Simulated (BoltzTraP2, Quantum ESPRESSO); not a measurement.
## Band extrema and thermoelectric coefficients of GaAs

How do electrons and holes move in GaAs? Find the band edges, their curvature and the transport coefficients against doping.

Main program and level: Quantum ESPRESSO 7.5; DFT PBEsol, scalar-relativistic, plane waves, PseudoDojo norm-conserving pseudopotentials.

The experiments to compare with:

“Evidence of valence band perturbations in GaAsN/GaAs(001): A combined variable-angle spectroscopic ellipsometry and modulated photoreflectance investigation” (2008, arxiv:0805.2212) reports for GaAs, zincblende, by variable-angle spectroscopic ellipsometry, parametric critical-point fit (semi-insulating GaAs(001) reference substrate with native oxide, 300 K): band gap (direct gap E0 at Gamma from ellipsometry) 1.412 ± 0.01 eV.

### 1. The structure

Symmetry: F-43m, No. 216, cubic system. The conventional cell has a = 5.654 Å, b = 5.654 Å, c = 5.654 Å, α = 90.00°, β = 90.00°, γ = 90.00°. Ga has 4 As at 2.45 Å nearest. As has 4 Ga at 2.45 Å nearest. Farther neighbours are not listed.

### 2. A first look on a coarse mesh

A cheap first run: it tells metal from semiconductor and sets the mesh and the occupations of what follows.

Input file probe.in:

```
&control
   calculation = 'scf'
   prefix = 'x'
   outdir = './tmp'
   pseudo_dir = './pseudo'
   tprnfor = .true.
   tstress = .true.
   verbosity = 'high'
/
&system
   ibrav = 0
   nat = 2
   ntyp = 2
   ecutwfc = 84.0
   occupations = 'smearing'
   smearing = 'gaussian'
   degauss = 0.01
/
&electrons
   conv_thr = 1.0d-07
   mixing_beta = 0.7
   electron_maxstep = 100
/
ATOMIC_SPECIES
 Ga     69.7230  Ga.upf
 As     74.9216  As.upf
CELL_PARAMETERS angstrom
     0.000000000    2.826850000    2.826850000
     2.826850000    0.000000000    2.826850000
     2.826850000    2.826850000    0.000000000
ATOMIC_POSITIONS crystal
 Ga     0.000000000   0.000000000   0.000000000
 As     0.750000000   0.750000000   0.750000000
K_POINTS automatic
 6 6 6 0 0 0
```

Run with:

```console
$ OMP_NUM_THREADS=1 mpirun -n 8 pw.x -nk 8 -in probe.in > probe.out
```

What it wrote:

```text
Program PWSCF v.7.5

     This program is part of the open-source Quantum ESPRESSO suite
     for quantum simulation of materials; please cite
         "P. Giannozzi et al., J. Phys.:Condens. Matter 21 395502 (2009);
         "P. Giannozzi et al., J. Phys.:Condens. Matter 29 465901 (2017);
         "P. Giannozzi et al., J. Chem. Phys. 152 154105 (2020);
     in publications or presentations arising from this work. More details at

     Message from routine setup:
     using ibrav=0 with symmetry is DISCOURAGED, use correct ibrav instead

     G-vector sticks info
     --------------------
     sticks:   dense  smooth     PW     G-vecs:    dense   smooth      PW
     Sum        1333    1333    379                31775    31775    5029

     Using Slab Decomposition

     bravais-lattice index     =            0
     lattice parameter (alat)  =       7.5547  a.u.
     unit-cell volume          =     304.8842 (a.u.)^3
     number of atoms/cell      =            2
     number of atomic types    =            2
     number of electrons       =        28.00
     number of Kohn-Sham states=           18
     kinetic-energy cutoff     =      84.0000  Ry
     charge density cutoff     =     336.0000  Ry
     scf convergence threshold =      1.0E-07
     mixing beta               =       0.7000
     number of iterations used =            8  plain     mixing
     Exchange-correlation= PBESOL
                           (   1   4  10   8   0   0   0)

     celldm(1)=   7.554690  celldm(2)=   0.000000  celldm(3)=   0.000000
     celldm(4)=   0.000000  celldm(5)=   0.000000  celldm(6)=   0.000000

     crystal axes: (cart. coord. in units of alat)
               a(1) = (   0.000000   0.707107   0.707107 )
               a(2) = (   0.707107   0.000000   0.707107 )
               a(3) = (   0.707107   0.707107   0.000000 )

     reciprocal axes: (cart. coord. in units 2 pi/alat)
               b(1) = ( -0.707107  0.707107  0.707107 )
               b(2) = (  0.707107 -0.707107  0.707107 )
               b(3) = (  0.707107  0.707107 -0.707107 )

     PseudoPot. # 1 for Ga read from file:
     ./pseudo/Ga.upf
     Pseudo is Norm-conserving + core correction, Zval = 13.0
     Using radial grid of 1902 points,  6 beta functions with:
                l(1) =   0
                l(2) =   0
                l(3) =   1
                l(4) =   1
                l(5) =   2
                l(6) =   2

     PseudoPot. # 2 for As read from file:
     ./pseudo/As.upf
     Pseudo is Norm-conserving + core correction, Zval = 15.0
     Using radial grid of 1342 points,  6 beta functions with:
                l(1) =   0
                l(2) =   0
                l(3) =   1
                l(4) =   1
                l(5) =   2
                l(6) =   2

     atomic species   valence    mass     pseudopotential
     Ga               13.00    69.72300     Ga( 1.00)
     As               15.00    74.92160     As( 1.00)

     24 Sym. Ops. (no inversion) found

                                    s                        frac. trans.

      isym =  1     identity

 cryst.   s( 1) = (     1          0          0      )
                  (     0          1          0      )
                  (     0          0          1      )

 cart.    s( 1) = (  1.0000000 -0.0000000  0.0000000 )
                  ( -0.0000000  1.0000000  0.0000000 )
                  ( -0.0000000  0.0000000  1.0000000 )

      isym =  2     180 deg rotation - cart. axis [0,0,1]

 cryst.   s( 2) = (     0          1         -1      )
                  (     1          0         -1      )
                  (     0          0         -1      )

 cart.    s( 2) = ( -1.0000000  0.0000000  0.0000000 )
                  (  0.0000000 -1.0000000  0.0000000 )
                  (  0.0000000 -0.0000000  1.0000000 )

      isym =  3     180 deg rotation - cart. axis [0,1,0]

 cryst.   s( 3) = (     0         -1          1      )
                  (     0         -1          0      )
                  (     1         -1          0      )

 cart.    s( 3) = ( -1.0000000 -0.0000000 -0.0000000 )
                  (  0.0000000  1.0000000 -0.0000000 )
                  (  0.0000000  0.0000000 -1.0000000 )

      isym =  4     180 deg rotation - cart. axis [1,0,0]

 cryst.   s( 4) = (    -1          0          0      )
                  (    -1          0          1      )
                  (    -1          1          0      )

 cart.    s( 4) = (  1.0000000  0.0000000 -0.0000000 )
                  ( -0.0000000 -1.0000000 -0.0000000 )
                  ( -0.0000000 -0.0000000 -1.0000000 )

      isym =  5     120 deg rotation - cart. axis [-1,-1,-1]

 cryst.   s( 5) = (     0          0          1      )
[...]
cart.    s( 5) = (  0.0000000  1.0000000 -0.0000000 )
[...]
isym =  6     120 deg rotation - cart. axis [-1,1,1]

 cryst.   s( 6) = (     1         -1          0      )
[...]
cart.    s( 6) = ( -0.0000000 -1.0000000 -0.0000000 )
[...]
isym =  7     120 deg rotation - cart. axis [1,1,-1]

 cryst.   s( 7) = (    -1          1          0      )
[...]
cart.    s( 7) = ( -0.0000000  1.0000000  0.0000000 )
[...]
isym =  8     120 deg rotation - cart. axis [1,-1,1]

 cryst.   s( 8) = (     0          0         -1      )
[...]
cart.    s( 8) = (  0.0000000 -1.0000000  0.0000000 )
[...]
isym =  9     120 deg rotation - cart. axis [1,1,1]

 cryst.   s( 9) = (     0          1          0      )
[...]
cart.    s( 9) = ( -0.0000000  0.0000000  1.0000000 )
[...]
isym = 10     120 deg rotation - cart. axis [-1,1,-1]

 cryst.   s(10) = (    -1          0          1      )
[...]
cart.    s(10) = (  0.0000000 -0.0000000  1.0000000 )
[...]
isym = 11     120 deg rotation - cart. axis [1,-1,-1]

 cryst.   s(11) = (     1          0         -1      )
[...]
cart.    s(11) = (  0.0000000  0.0000000 -1.0000000 )
[...]
isym = 12     120 deg rotation - cart. axis [-1,-1,1]

 cryst.   s(12) = (     0         -1          0      )
[...]
cart.    s(12) = ( -0.0000000 -0.0000000 -1.0000000 )
[...]
isym = 13     inv. 180 deg rotation - cart. axis [1,1,0]

 cryst.   s(13) = (     1          0         -1      )
[...]
cart.    s(13) = (  0.0000000 -1.0000000  0.0000000 )
[...]
-6.0620  -6.0620  -2.9274   3.2644   7.7443   7.7443   9.8200  13.3355
    13.3355  15.8210

     occupation numbers
     1.0000   1.0000   1.0000   1.0000   1.0000   1.0000   1.0000   1.0000
     1.0000   1.0000   1.0000   1.0000   1.0000   1.0000   0.0000   0.0000
     0.0000   0.0000

          k =-0.3536-0.3536 0.3536 (  3996 PWs)   bands (ev):

   -26.5371 -26.5365 -26.5365 -26.5272 -26.5272  -6.2221  -6.1224  -6.1224
    -6.0597  -6.0597  -2.3071   1.9998   7.5291   7.5291   9.6006  13.2690
    13.2690  16.2685

     occupation numbers
     1.0000   1.0000   1.0000   1.0000   1.0000   1.0000   1.0000   1.0000
     1.0000   1.0000   1.0000   1.0000   1.0000   1.0000   0.0000   0.0000
     0.0000   0.0000

          k = 0.2357 0.0000-0.0000 (  3947 PWs)   bands (ev):

[...]
13.9289  13.9289

     occupation numbers
[...]
0.0000   0.0000

          k = 0.3536 0.1179-0.1179 (  3955 PWs)   bands (ev):

[...]
14.2489  14.7210

     occupation numbers
[...]
0.0000   0.0000

          k =-0.2357-0.4714 0.4714 (  3970 PWs)   bands (ev):

[...]
14.4155  15.6435

     occupation numbers
[...]
0.0000   0.0000

          k =-0.1179-0.3536 0.3536 (  3961 PWs)   bands (ev):

[...]
13.9588  15.7314

     occupation numbers
[...]
0.0000   0.0000

          k = 0.0000-0.2357 0.2357 (  3949 PWs)   bands (ev):

[...]
occupation numbers
[...]
k = 0.4714 0.0000-0.0000 (  3980 PWs)   bands (ev):

[...]
occupation numbers
[...]
k =-0.1179-0.5893 0.5893 (  3984 PWs)   bands (ev):

[...]
occupation numbers
[...]
k =-0.0000-0.4714 0.4714 (  3977 PWs)   bands (ev):

[...]
occupation numbers
[...]
k =-0.7071 0.0000 0.0000 (  3984 PWs)   bands (ev):

[...]
18.8030  18.8030

     occupation numbers
[...]
0.0000   0.0000

          k =-0.2357-0.4714 0.7071 (  3951 PWs)   bands (ev):

[...]
13.6884  16.4695

     occupation numbers
[...]
0.0000   0.0000

          k =-0.1179-0.3536 0.5893 (  3962 PWs)   bands (ev):

   -26.5370 -26.5367 -26.5358 -26.5275 -26.5270  -6.2356  -6.1138  -6.1029
    -6.0714  -6.0602  -1.7567   2.1569   4.9808   6.1960  12.2319  12.9499
    14.8291  16.0134

     occupation numbers
     1.0000   1.0000   1.0000   1.0000   1.0000   1.0000   1.0000   1.0000
     1.0000   1.0000   1.0000   1.0000   1.0000   1.0000   0.0000   0.0000
     0.0000   0.0000

          k =-0.7071 0.2357 0.0000 (  3980 PWs)   bands (ev):

   -26.5376 -26.5362 -26.5355 -26.5277 -26.5267  -6.2445  -6.1055  -6.0970
    -6.0782  -6.0568  -1.5238   1.9697   5.3000   5.4420  11.8610  12.0732
    15.7260  16.0263

     occupation numbers
     1.0000   1.0000   1.0000   1.0000   1.0000   1.0000   1.0000   1.0000
     1.0000   1.0000   1.0000   1.0000   1.0000   1.0000   0.0000   0.0000
     0.0000   0.0000

     the Fermi energy is     8.9141 ev

!    total energy              =    -364.61319246 Ry
     estimated scf accuracy    <       0.00000003 Ry
     smearing contrib. (-TS)   =      -0.00000661 Ry
     internal energy E=F+TS    =    -364.61318585 Ry

     The total energy is F=E-TS. E is the sum of the following terms:
     one-electron contribution =    -192.39390153 Ry
     hartree contribution      =     114.60298884 Ry
     xc contribution           =     -88.46943938 Ry
     ewald contribution        =    -198.35283378 Ry

     convergence has been achieved in   6 iterations

     Forces acting on atoms (cartesian axes, Ry/au):

     atom    1 type  1   force =    -0.00000000    0.00000000   -0.00000000
     atom    2 type  2   force =     0.00000000   -0.00000000    0.00000000
     The non-local contrib.  to forces
     atom    1 type  1   force =    -0.00000000   -0.00000000    0.00000000
     atom    2 type  2   force =    -0.00000000    0.00000000    0.00000000
     The ionic contribution  to forces
     atom    1 type  1   force =     0.00000000   -0.00000000   -0.00000000
     atom    2 type  2   force =    -0.00000000   -0.00000000   -0.00000000
     The local contribution  to forces
     atom    1 type  1   force =    -0.00000000   -0.00000000    0.00000000
     atom    2 type  2   force =     0.00000000    0.00000000    0.00000000
     The core correction contribution to forces
     atom    1 type  1   force =     0.00000000    0.00000000    0.00000000
     atom    2 type  2   force =    -0.00000000   -0.00000000    0.00000000
     The Hubbard contrib.    to forces
     atom    1 type  1   force =     0.00000000    0.00000000    0.00000000
     atom    2 type  2   force =     0.00000000    0.00000000    0.00000000
     The SCF correction term to forces
     atom    1 type  1   force =     0.00000000   -0.00000000   -0.00000000
     atom    2 type  2   force =     0.00000000    0.00000000    0.00000000

     Total force =     0.000000     Total SCF correction =     0.000000

     Computing stress (Cartesian axis) and pressure

          total   stress  (Ry/bohr**3)                   (kbar)     P=        2.53
   0.00001721  -0.00000000  -0.00000000            2.53       -0.00       -0.00
  -0.00000000   0.00001721  -0.00000000           -0.00        2.53       -0.00
  -0.00000000  -0.00000000   0.00001721           -0.00       -0.00        2.53

     kinetic stress (kbar)  89290.65      0.00      0.00
                                0.00  89290.65      0.00
                                0.00      0.00  89290.65

     local   stress (kbar)   -697.99      0.00      0.00
                                0.00   -697.99      0.00
                                0.00      0.00   -697.99

     nonloc. stress (kbar) -65211.33      0.00      0.00
                                0.00 -65211.33     -0.00
                                0.00     -0.00 -65211.33

     hartree stress (kbar)  18431.79     -0.00      0.00
                               -0.00  18431.79      0.00
                                0.00      0.00  18431.79

     exc-cor stress (kbar)  14040.38      0.00     -0.00
                                0.00  14040.38     -0.00
                               -0.00     -0.00  14040.38

     corecor stress (kbar) -23949.55     -0.00     -0.00
                               -0.00 -23949.55     -0.00
                               -0.00     -0.00 -23949.55

     ewald   stress (kbar) -31901.41      0.00      0.00
                                0.00 -31901.41      0.00
                                0.00      0.00 -31901.41

     hubbard stress (kbar)      0.00      0.00      0.00
                                0.00      0.00      0.00
                                0.00      0.00      0.00

     DFT-D   stress (kbar)      0.00      0.00      0.00
[...]
XDM     stress (kbar)      0.00      0.00      0.00
[...]
dft-nl  stress (kbar)      0.00      0.00      0.00
                                0.00      0.00      0.00
                                0.00      0.00      0.00

     TS-vdW  stress (kbar)      0.00      0.00      0.00
                                0.00      0.00      0.00
                                0.00      0.00      0.00

     MDB     stress (kbar)      0.00      0.00      0.00
                                0.00      0.00      0.00
                                0.00      0.00      0.00

     3D-RISM stress (kbar)      0.00      0.00      0.00
                                0.00      0.00      0.00
                                0.00      0.00      0.00

     Writing all to output data dir ./tmp/x.save/ :
     XML data file, charge density, pseudopotentials, collected wavefunctions

   JOB DONE.
```

It took 2.9 s on 8 MPI ranks of Intel Xeon 6975P-C (Granite Rapids), shared host; peak memory 0.08 GiB.

Numbers from this step:

* free energy: -4960.8152 eV
* energy per atom: -2480.4076 eV
* volume per atom: 22.59 Å³
* pressure: 0.253 GPa
* gap on the ground-state mesh: 0.4386 eV

The cell starts near rest (0.3 GPa), and the mesh shows a gap of 0.44 eV.

(Part 1 of 6 ends here.)

[Launcher and loader lines and one remark on files are left out of these logs.]

[Logs are printed without paths, hosts, clocks, repeated set-up lines and the standing remarks that a program may print on its own settings, such as how far it seeks lower states.]

[Hosts, paths, dates, database ids (printed as entryN), source tags and the programs' standing remarks are cut or masked in the printed files.]
